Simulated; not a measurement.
# Site preference of Ga in place of Ge in amorphous Si0.8Ge0.2 (132 atoms)

Aim: make Ga in place of Ge at several sites of amorphous Si0.8Ge0.2 (132 atoms), relax each, and compare their energies.

Method: Kohn-Sham DFT, revPBE, PAW (set soft_2), plane waves.

**1. Starting point**

The cell holds 132 atoms: 106 Si and 26 Ge. Cell: a = 13.982 Å, b = 13.982 Å, c = 13.982 Å, α = 90.0°, β = 90.0°, γ = 90.0°. 132 atoms (106 Si, 26 Ge) placed at random at 2.96 g/cm³, melted at 3500 K for 10 ps at fixed volume with the Tersoff potential (Tersoff, Phys. Rev. B 39, 5566 (1989)). Quenched from 2700 K to 500 K at 50 K/ps and fixed volume, annealed at 1000 K for 20 ps, held 5 ps.

Limits known from the start: The quench rate of 50 K/ps is orders of magnitude faster than experiment, which tends to freeze in extra defects. The network of bonds at the start is that of the classical potential that made the cell, and needn't be the one that DFT or experiment would give. Sampling is at Γ alone, for a cell whose shortest periodic width is 14 Å.

**2. Single point at the start**

The forces at the start show how far the geometry lies from a minimum of this functional.

input.yaml reads:

```yaml
crystal:
  lattice:
    - [13.9815, 0.0, 0.0]
    - [0.0, 13.9815, 0.0]
    - [0.0, 0.0, 13.9815]
  atoms:
    - { symbol: Si, position: [0.09879, 0.97828, 0.43177] }
    - { symbol: Si, position: [0.26284, 0.60672, 0.26103] }
    - { symbol: Si, position: [0.01178, 0.70213, 0.56795] }
    - { symbol: Si, position: [0.33347, 0.29486, 0.3086] }
    - { symbol: Si, position: [0.75498, 0.40571, 0.62851] }
    - { symbol: Si, position: [0.22339, 0.80713, 0.04813] }
    - { symbol: Si, position: [0.99718, 0.40623, 0.99854] }
    - { symbol: Si, position: [0.134, 0.65474, 0.67672] }
    - { symbol: Si, position: [0.15733, 0.78685, 0.78199] }
    - { symbol: Si, position: [0.10417, 0.40043, 0.6049] }
    - { symbol: Si, position: [0.12675, 0.91877, 0.15337] }
    - { symbol: Si, position: [0.88013, 0.85616, 0.75597] }
    - { symbol: Si, position: [0.58848, 0.83994, 0.44429] }
    - { symbol: Si, position: [0.96819, 0.29036, 0.2921] }
    - { symbol: Si, position: [0.56225, 0.23798, 0.14032] }
    - { symbol: Si, position: [0.06157, 0.6987, 0.40471] }
    - { symbol: Si, position: [0.85484, 0.64115, 0.60954] }
    - { symbol: Si, position: [0.68021, 0.22884, 0.37247] }
    - { symbol: Si, position: [0.3957, 0.13312, 0.64576] }
    - { symbol: Si, position: [0.57594, 0.93249, 0.00299] }
    - { symbol: Si, position: [0.07614, 0.42308, 0.27758] }
    - { symbol: Si, position: [0.50168, 0.68611, 0.98089] }
    - { symbol: Si, position: [0.12187, 0.24147, 0.66483] }
    - { symbol: Si, position: [0.89562, 0.30493, 0.44466] }
    - { symbol: Si, position: [0.99872, 0.85261, 0.37663] }
    - { symbol: Si, position: [0.9458, 0.85376, 0.60516] }
    - { symbol: Si, position: [0.62453, 0.16846, 0.61548] }
    - { symbol: Si, position: [0.24011, 0.16655, 0.88434] }
    - { symbol: Si, position: [0.68067, 0.17658, 0.01064] }
    - { symbol: Si, position: [0.99672, 0.68526, 0.13] }
    - { symbol: Si, position: [0.79728, 0.75022, 0.93796] }
    - { symbol: Si, position: [0.67402, 0.25485, 0.86991] }
    [... 94 atom lines left out ...]
    - { symbol: Ge, position: [0.13351, 0.41169, 0.10796] }
    - { symbol: Ge, position: [0.47777, 0.71063, 0.40508] }
    - { symbol: Ge, position: [0.22505, 0.89884, 0.90291] }
    - { symbol: Ge, position: [0.21003, 0.92136, 0.67979] }
    - { symbol: Ge, position: [0.01022, 0.84058, 0.86836] }
    - { symbol: Ge, position: [0.85789, 0.90713, 0.16658] }
kpoints:
  mp_grid: { grid: [1, 1, 1] }
hamiltonian:
  xc: revpbe
scf:
  occupations: { method: gaussian, width: 0.05 }
output:
  forces: true
```

The run is started by

```console
> dft run input.yaml --threads 4 --pin off --max-ram 8192MiB --backend cpu --events-out ev --progress --plain --runs-dir out
```

Numbers of over 12 decimals in the logs are rounded to 6 here.

The log of the run:

```text
[...]
Pseudopotentials: kind: paw
Pseudopotential: Si, paw, valence charge 4, recommended cutoff 420 eV (normal), Si.paw
Pseudopotential: Ge, paw, valence charge 14, recommended cutoff 420 eV (normal), Ge.paw
[... 5 lines on functional and potentials left out ...]
Crystal: 132 atoms, lattice volume = 2733.136 Å³
Basis set: ecut = 420 eV, 53355 PW (Γ), exchange–correlation on 192×192×192 points (8 copies of the dense FFT grid, shifted against one another)
Bands: 526, of which v1, the nominal top of the filled ones, is band 394 counted from 1 (393 counted from 0)
Symmetry: 1 space group operations
Space group: P1 (ITA 1), of the structure as read, at distance tolerance 1.4e-4 Å
k-points: 1
[... 7 lines on functional and potentials left out ...]
Initial density: superposition of atomic densities (neutral atoms: chi_scale 0, normalization atom), corrected by the library's trained network
Initial wavefunctions: pseudopotential atomic-orbital guess
[...]
SCF iter   1: F=—  HF=-179363.467829 eV  |F-HF|=—  |Δ(HF+E_count)|=         —  Δρ=3.80e-3  dr2=1.11e0  ethr=1.77e-3  ⟨swp⟩=6.0  Hψ=2210  notcnv=0  defer=41
preconditioner: auto → Resta (q_TF=auto, 2.218 Å⁻¹)  ε∞=5.7  [insulator: Δε(μ)=0.079 eV  Ē_g=7.537 eV  σ=0.050 eV  W_gap=0.74  n_scr=484 (ndim 8)  ℏωp=16.3 eV  f_vac=0.004  D(μ)=26.51/eV (n_scr^D=92)  ε∞_Penn≈5.7]
SCF iter   2: F=—  HF=-179363.363127 eV  |F-HF|=—  |Δ(HF+E_count)|=   1.05e-1  Δρ=2.05e-3  dr2=1.89e-1  ethr=1.41e-4  ⟨swp⟩=1.0  Hψ=605  notcnv=0  defer=75
SCF iter   3: F=—  HF=-179363.353452 eV  |F-HF|=—  |Δ(HF+E_count)|=   9.68e-3  Δρ=6.47e-4  dr2=1.63e-2  ethr=2.39e-5  ⟨swp⟩=2.0  Hψ=764  notcnv=0  defer=6
automatic band count: iteration 3 solves 457 bands in place of 526: the levels show a gap, and the empty bands left out lie too high to hold charge; the band table lists the bands solved (type scf.n_extra_bands for more)
SCF iter   4: F=—  HF=-179363.353462 eV  |F-HF|=—  |Δ(HF+E_count)|=   1.03e-5  Δρ=2.27e-4  dr2=2.03e-3  ethr=2.07e-6  ⟨swp⟩=2.0  Hψ=799  notcnv=0  defer=6
SCF iter   5: F=—  HF=-179363.354943 eV  |F-HF|=—  |Δ(HF+E_count)|=   1.48e-3  Δρ=9.57e-5  dr2=5.11e-4  ethr=2.57e-7  ⟨swp⟩=2.0  Hψ=800  notcnv=0  defer=6
[...]
SCF iter   9: F=—  HF=-179363.356526 eV  |F-HF|=—  |Δ(HF+E_count)|=   2.73e-6  Δρ=2.36e-6  dr2=4.25e-7  ethr=2.98e-10  ⟨swp⟩=2.0  Hψ=796  notcnv=0  defer=6
SCF iter  10: F=-179363.356527 eV  HF=-179363.356527 eV  |F-HF|=6.93e-9  |Δ(HF+E_count)|=   4.46e-7  Δρ=1.12e-6  dr2=7.28e-8  ethr=1.27e-11  ⟨swp⟩=5.0  Hψ=1515  notcnv=0
SCF 1 converged in 10 iterations: F = -179363.356527 eV  dr2 = 7.28e-8
[...]
SCF converged after 10 iterations
Free energy (F): -179363.356527 eV
Harris-Foulkes:  -179363.356527 eV  (|F-HF|=6.93e-9)
Internal energy: -179363.313386 eV  (E = F + TS)
E sigma→0 (E₀):  -179363.334956 eV
Entropy (-TS):   -0.043141 eV (-0.327 meV/atom)
Fermi energy:    6.877133 eV
--- Per-component energies (eV) ---
[...]
Σ components = -179363.356527   (vs F -179363.356527, Δ=0.00e0)
--- Forces (eV/Å), atoms counted from 1 ---
  atom   1  Si     0.26776989    -0.24711421    -0.86608227
  atom   2  Si     0.11734006     0.17874978    -0.14189678
  atom   3  Si    -0.04573809     0.32231019     0.25915767
  atom   4  Si     0.80519506     0.10812917    -0.31571527
[...]
atom 132  Ge    -0.70772245     0.06056186    -0.54887988
  max |Σ_I F_I| component: 5.28e-5 eV/Å
```

The job ended after 38 s (4 threads of Arm Neoverse V2, shared host; peak memory 3.7 GiB).

The r.m.s. force at the start is 0.63 eV/Å.

**3. Relaxation**

With the cell held, the atoms are moved downhill towards a nearby minimum.

input.yaml reads:

```yaml
crystal:
  lattice:
    - [13.9815, 0.0, 0.0]
    - [0.0, 13.9815, 0.0]
    - [0.0, 0.0, 13.9815]
  atoms:
    [... the 132 atom lines of step 2 ...]
kpoints:
  mp_grid: { grid: [1, 1, 1] }
hamiltonian:
  xc: revpbe
scf:
  occupations: { method: gaussian, width: 0.05 }
output:
  forces: true
relax:
  f_tol: 0.05
  max_steps: 120
```

The log of the run:

```text
[...]
Crystal: 132 atoms, lattice volume = 2733.136 Å³
Basis set: ecut = 420 eV, 53355 PW (Γ), exchange–correlation on 192×192×192 points (8 copies of the dense FFT grid, shifted against one another)
Bands: 526, of which v1, the nominal top of the filled ones, is band 394 counted from 1 (393 counted from 0)
Symmetry: 1 space group operations
[...]
k-points: 1
[...]
SCF iter   1: F=—  HF=-179363.467829 eV  |F-HF|=—  |Δ(HF+E_count)|=         —  Δρ=3.80e-3  dr2=1.11e0  ethr=1.77e-3  ⟨swp⟩=6.0  Hψ=2210  notcnv=0  defer=41
[...]
SCF iter   7: F=—  HF=-179363.356503 eV  |F-HF|=—  |Δ(HF+E_count)|=   1.41e-4  Δρ=1.25e-5  dr2=1.55e-5  ethr=7.93e-9  ⟨swp⟩=4.0  Hψ=1497  notcnv=0
SCF iter   8: F=-179363.356524 eV  HF=-179363.356523 eV  |F-HF|=1.09e-6  |Δ(HF+E_count)|=   2.00e-5  Δρ=4.85e-6  dr2=2.55e-6  ethr=1.97e-9  ⟨swp⟩=2.0  Hψ=1332  notcnv=0
SCF 1 converged in 8 iterations: F = -179363.356524 eV  dr2 = 2.55e-6
[...]
relax step   1: F+E_penalty+E_count = -179363.35652438 eV  Δ(F+E_penalty+E_count) = +0.000e0 eV  max|allowed force component| = 1.958e0 eV/Å  Δτ_max = 0.0000 Å  (8 SCF iters, dr2 threshold 6.25e-5 eV, accepted)
[...]
relax step   2: F+E_penalty+E_count = -179369.94297289 eV  Δ(F+E_penalty+E_count) = -6.586e0 eV  max|allowed force component| = 9.508e-1 eV/Å  Δτ_max = 0.1948 Å  (6 SCF iters, dr2 threshold 1.00e-4 eV, accepted)
[...]
relax step   3: F+E_penalty+E_count = -179372.05707314 eV  Δ(F+E_penalty+E_count) = -2.114e0 eV  max|allowed force component| = 4.647e-1 eV/Å  Δτ_max = 0.1982 Å  (6 SCF iters, dr2 threshold 5.65e-5 eV, accepted)
relax step   4: F+E_penalty+E_count = -179372.89230965 eV  Δ(F+E_penalty+E_count) = -8.352e-1 eV  max|allowed force component| = 5.213e-1 eV/Å  Δτ_max = 0.2000 Å  (6 SCF iters, dr2 threshold 5.09e-5 eV, accepted)
relax step   5: F+E_penalty+E_count = -179373.52707946 eV  Δ(F+E_penalty+E_count) = -6.348e-1 eV  max|allowed force component| = 2.467e-1 eV/Å  Δτ_max = 0.1947 Å  (6 SCF iters, dr2 threshold 6.49e-5 eV, accepted)
relax step   6: F+E_penalty+E_count = -179373.77574771 eV  Δ(F+E_penalty+E_count) = -2.487e-1 eV  max|allowed force component| = 2.471e-1 eV/Å  Δτ_max = 0.2000 Å  (6 SCF iters, dr2 threshold 1.36e-5 eV, accepted)
relax step   7: F+E_penalty+E_count = -179373.90021274 eV  Δ(F+E_penalty+E_count) = -1.245e-1 eV  max|allowed force component| = 2.416e-1 eV/Å  Δτ_max = 0.1902 Å  (6 SCF iters, dr2 threshold 1.37e-5 eV, accepted)
relax step   8: F+E_penalty+E_count = -179374.00004429 eV  Δ(F+E_penalty+E_count) = -9.983e-2 eV  max|allowed force component| = 1.668e-1 eV/Å  Δτ_max = 0.1638 Å  (6 SCF iters, dr2 threshold 5.58e-5 eV, accepted)
relax step   9: F+E_penalty+E_count = -179374.09371386 eV  Δ(F+E_penalty+E_count) = -9.367e-2 eV  max|allowed force component| = 2.082e-1 eV/Å  Δτ_max = 0.1949 Å  (6 SCF iters, dr2 threshold 1.33e-5 eV, accepted)
relax step  10: F+E_penalty+E_count = -179374.18476539 eV  Δ(F+E_penalty+E_count) = -9.105e-2 eV  max|allowed force component| = 2.060e-1 eV/Å  Δτ_max = 0.1950 Å  (6 SCF iters, dr2 threshold 2.07e-5 eV, accepted)
relax step  11: F+E_penalty+E_count = -179374.26006997 eV  Δ(F+E_penalty+E_count) = -7.530e-2 eV  max|allowed force component| = 2.270e-1 eV/Å  Δτ_max = 0.1923 Å  (6 SCF iters, dr2 threshold 4.16e-5 eV, accepted)
relax step  12: F+E_penalty+E_count = -179374.29472097 eV  Δ(F+E_penalty+E_count) = -3.465e-2 eV  max|allowed force component| = 1.835e-1 eV/Å  Δτ_max = 0.1964 Å  (6 SCF iters, dr2 threshold 5.04e-5 eV, accepted)
relax step  13: F+E_penalty+E_count = -179374.31336754 eV  Δ(F+E_penalty+E_count) = -1.865e-2 eV  max|allowed force component| = 1.023e-1 eV/Å  Δτ_max = 0.0618 Å  (6 SCF iters, dr2 threshold 2.20e-5 eV, accepted)
relax step  14: F+E_penalty+E_count = -179374.32331957 eV  Δ(F+E_penalty+E_count) = -9.952e-3 eV  max|allowed force component| = 5.541e-2 eV/Å  Δτ_max = 0.0438 Å  (6 SCF iters, dr2 threshold 3.25e-6 eV, accepted)
relax step  15: F+E_penalty+E_count = -179374.33059845 eV  Δ(F+E_penalty+E_count) = -7.279e-3 eV  max|allowed force component| = 6.929e-2 eV/Å  Δτ_max = 0.0615 Å  (7 SCF iters, accepted)
relax step  16: F+E_penalty+E_count = -179374.36488220 eV  Δ(F+E_penalty+E_count) = -3.428e-2 eV  max|allowed force component| = 2.066e-1 eV/Å  Δτ_max = 0.1983 Å  (8 SCF iters, accepted)
relax step  17: F+E_penalty+E_count = -179374.46106449 eV  Δ(F+E_penalty+E_count) = -9.618e-2 eV  max|allowed force component| = 3.886e-1 eV/Å  Δτ_max = 0.1964 Å  (6 SCF iters, dr2 threshold 4.27e-5 eV, accepted)
relax step  18: F+E_penalty+E_count = -179374.61711930 eV  Δ(F+E_penalty+E_count) = -1.561e-1 eV  max|allowed force component| = 4.326e-1 eV/Å  Δτ_max = 0.1949 Å  (6 SCF iters, dr2 threshold 1.00e-4 eV, accepted)
relax step  19: F+E_penalty+E_count = -179374.63992831 eV  Δ(F+E_penalty+E_count) = -2.281e-2 eV  max|allowed force component| = 8.897e-1 eV/Å  Δτ_max = 0.1954 Å  (6 SCF iters, dr2 threshold 1.00e-4 eV, accepted)
relax step  20: F+E_penalty+E_count = -179374.56415199 eV  Δ(F+E_penalty+E_count) = +7.578e-2 eV  max|allowed force component| = 3.389e-1 eV/Å  Δτ_max = 0.2000 Å  (6 SCF iters, dr2 threshold 1.00e-4 eV, rejected (line search))
relax step  21: F+E_penalty+E_count = -179374.74939537 eV  Δ(F+E_penalty+E_count) = -1.095e-1 eV  max|allowed force component| = 6.114e-2 eV/Å  Δτ_max = 0.0973 Å  (8 SCF iters, accepted)
[...]
relax step  22: F+E_penalty+E_count = -179374.76766588 eV  Δ(F+E_penalty+E_count) = -1.827e-2 eV  max|allowed force component| = 4.594e-2 eV/Å  Δτ_max = 0.0917 Å  (8 SCF iters, accepted)
SCF converged after 8 iterations
Free energy (F): -179374.767666 eV
[...]
Internal energy: -179374.733770 eV  (E = F + TS)
E sigma→0 (E₀):  -179374.750718 eV
Entropy (-TS):   -0.033896 eV (-0.257 meV/atom)
Fermi energy:    6.885436 eV
[...]
Σ components = -179374.767666   (vs F -179374.767666, Δ=0.00e0)
--- Forces (eV/Å), atoms counted from 1 ---
  atom   1  Si     0.00146786     0.02980520     0.00224412
  atom   2  Si     0.00593465     0.00068785    -0.00255088
  atom   3  Si    -0.00457349     0.00325427     0.00495508
  atom   4  Si     0.01266468    -0.00291983     0.00551159
[...]
atom 132  Ge    -0.00288575    -0.00363537     0.00849791
  max |Σ_I F_I| component: 2.60e-5 eV/Å
--- Relaxed structure (22 steps of the walk, 21 accepted, 0 SCFs on fresh bases) ---
  F+E_penalty+E_count = -179374.76766588 eV   max|allowed force component| = 4.594e-2 eV/Å
  atoms:
    - { symbol: Si, position: [0.083017, 0.966947, 0.428696] }
    - { symbol: Si, position: [0.261204, 0.603853, 0.268704] }
    - { symbol: Si, position: [0.00767249, 0.713464, 0.585863] }
    - { symbol: Si, position: [0.343189, 0.282769, 0.299571] }
[...]
- { symbol: Ge, position: [0.843494, 0.893364, 0.157525] }
```

The job ended after 9.6 min (4 threads; peak memory 3.7 GiB; 37 min of CPU time).

The relaxation converged after 22 steps, 11.4 eV below its start, with a largest force component of 0.046 eV/Å.

**4. Single point at the relaxed geometry**

One more single point at the end of the walk gives the fuller output and checks the residual forces.

input.yaml reads:

```yaml
crystal:
  lattice:
    - [13.9815, 0.0, 0.0]
    - [0.0, 13.9815, 0.0]
    - [0.0, 0.0, 13.9815]
  atoms:
    - { symbol: Si, position: [0.08302, 0.96695, 0.4287] }
    - { symbol: Si, position: [0.2612, 0.60385, 0.2687] }
    - { symbol: Si, position: [0.00767, 0.71346, 0.58586] }
    - { symbol: Si, position: [0.34319, 0.28277, 0.29957] }
    - { symbol: Si, position: [0.72662, 0.40108, 0.60974] }
    - { symbol: Si, position: [0.19751, 0.78278, 0.04949] }
    [... 120 atom lines left out ...]
    - { symbol: Ge, position: [0.12994, 0.38871, 0.12423] }
    - { symbol: Ge, position: [0.47845, 0.70642, 0.40454] }
    - { symbol: Ge, position: [0.27276, 0.87196, 0.90811] }
    - { symbol: Ge, position: [0.19462, 0.93111, 0.67608] }
    - { symbol: Ge, position: [0.01884, 0.82918, 0.86239] }
    - { symbol: Ge, position: [0.84349, 0.89336, 0.15752] }
kpoints:
  mp_grid: { grid: [1, 1, 1] }
hamiltonian:
  xc: revpbe
scf:
  occupations: { method: gaussian, width: 0.05 }
output:
  forces: true
  stress: true
  populations: true
  dos:
    method: { smearing: { sigma: 0.08 } }
    de: 0.1
    projected: { site_lists: { Ge: [Ge], Si: [Si] } }
  eigenvalues: true
  write_density: true
  write_potential: true
  volumetric_format: npy
  elf: true
```

The log of the run:

```text
[...]
Crystal: 132 atoms, lattice volume = 2733.136 Å³
Basis set: ecut = 420 eV, 53355 PW (Γ), exchange–correlation on 192×192×192 points (8 copies of the dense FFT grid, shifted against one another)
Bands: 526, of which v1, the nominal top of the filled ones, is band 394 counted from 1 (393 counted from 0)
Symmetry: 1 space group operations
[...]
k-points: 1
[...]
SCF iter   1: F=—  HF=-179374.861770 eV  |F-HF|=—  |Δ(HF+E_count)|=         —  Δρ=3.57e-3  dr2=8.16e-1  ethr=1.77e-3  ⟨swp⟩=6.0  Hψ=2204  notcnv=0  defer=41
[...]
SCF iter  10: F=-179374.767653 eV  HF=-179374.767653 eV  |F-HF|=2.65e-8  |Δ(HF+E_count)|=   2.67e-7  Δρ=6.37e-7  dr2=3.00e-8  ethr=1.27e-11  ⟨swp⟩=18.0  Hψ=4262  notcnv=0
SCF 1 converged in 10 iterations: F = -179374.767653 eV  dr2 = 3.00e-8
[...]
SCF converged after 10 iterations
Free energy (F): -179374.767653 eV
[...]
Internal energy: -179374.733750 eV  (E = F + TS)
E sigma→0 (E₀):  -179374.750702 eV
Entropy (-TS):   -0.033903 eV (-0.257 meV/atom)
Fermi energy:    6.885432 eV
[...]
--- Forces (eV/Å), atoms counted from 1 ---
  atom   1  Si     0.00062242     0.02901196     0.00210428
  atom   2  Si     0.00603126     0.00087612    -0.00191974
  atom   3  Si    -0.00380576     0.00406090     0.00617521
  atom   4  Si     0.01257641    -0.00310061     0.00542478
  atom   5  Si     0.00095777     0.00228771    -0.00400134
  atom   6  Si     0.01580558     0.02216055     0.02802362
  atom   7  Si    -0.00503268     0.02840779    -0.02285468
  atom   8  Si     0.00890468    -0.00251080    -0.00048935
  atom   9  Si     0.01561337     0.02847414    -0.00970701
  atom  10  Si    -0.00342467    -0.00115659    -0.01226720
  atom  11  Si     0.00641892    -0.00137484     0.04142359
  atom  12  Si    -0.00899386     0.00940034    -0.00161830
  atom  13  Si    -0.00817284     0.00214823    -0.00441201
  atom  14  Si    -0.00565876    -0.00284096    -0.00213811
[...]
atom 131  Ge     0.00913257     0.00547965     0.00344186
  atom 132  Ge    -0.00230537    -0.00292007     0.00875823
  max |Σ_I F_I| component: 1.98e-5 eV/Å
--- Stress (GPa, compression-positive) ---
        2.069716      -0.046567      -0.202897
       -0.046567       1.019964      -0.130584
       -0.202897      -0.130584       0.375725
  P = ⅓ Tr σ = 1.1551 GPa (11.551 kbar)
--- Band table (eV) ---
[...]
--- Löwdin populations: 132 sites ---
  site symbol       q [e]
     0     Si      3.9441
     1     Si      3.9409
     2     Si      3.9656
[...]
131     Ge     14.0347
  spilling = 0.006981 (of n_electrons = 788.000000)
```

It took 70 s on 4 threads; peak memory 3.8 GiB; 4.5 min of CPU time.

Numbers from this run:

```yaml
free_energy: -179374.7677 eV
free_energy_per_atom: -1358.8998 eV/atom
scf_cycles: 10
pressure: 1.155 GPa
r_m_s_force_component: 0.0103 eV/Å
longest_force: 0.04958 eV/Å
fermi_energy: 6.885 eV
levels_partly_filled_by_over_2_per_cent: 2
spilling_of_the_projection: 0.006981
```

(Continued in part 2 of 3.)

[Logs are printed without paths, hosts, clocks, repeated set-up lines and the standing remarks that a program may print on its own settings, such as how far it seeks lower states.]

[Hosts, paths, dates, database ids (printed as entryN), source tags and the programs' standing remarks are cut or masked in the printed files.]
